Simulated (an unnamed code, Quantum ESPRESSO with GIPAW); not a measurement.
# Reading a 13C spectrum of K2CaC2O6

A crystal of composition K2CaC2O6 (one database entry, not always the ambient form) has the 13C spectrum and parameters below, calculated by GIPAW (PBEsol; shifts against TMS, scatter of the reference line 0.8 ppm; spans on the shift scale).

Simulated spectrum: 13C MAS at 25 kHz, 23.5 T (251.6 MHz), lines broadened by 0.8 ppm; rigid lattice, with dipolar and J couplings left out. Lines over 1.5 % of the strongest (ppm: area): 166.9: 1.00.

```csv
line,δ_iso (ppm),relative area,span (ppm),skew
A,166.9,1,62.9,1.00
```

Q: What surrounds each C site, and how symmetric is it?

A: skew ±1 point to an axis of order three or more.  The structure behind these values (space group R-3m; other structures could give like values):

```csv
line,surroundings,neighbours,bonds (Å),site symmetry
A,CO3,3,1.296,3m
```

Wall times in the study that this comes from, which may hold more runs than are used here (PBEsol, K2CaC2O6, 11 atoms, k-mesh 4×4×4, cutoff 55 Ry), all on 4 MPI ranks of Arm Neoverse V2, shared host:

| program | run | wall time |
| --- | --- | --- |
| Quantum ESPRESSO | SCF | 2.6 min |
| Quantum ESPRESSO's gipaw.x | NMR shieldings | 11 min |

Each time is that of one step. Some steps read the files of earlier runs, which need not all be listed here.

[Banner, clock, file and message-heading lines were taken out of the pw.x and gipaw.x logs.]

[Logs are printed without paths, hosts, clocks, repeated set-up lines and the standing remarks that a program may print on its own settings, such as how far it seeks lower states.]

[Hosts, paths, dates, database ids (printed as entryN), source tags and the programs' standing remarks are cut or masked in the printed files.]

[This study's Quantum ESPRESSO runs used a patched development version (8.0dev).]
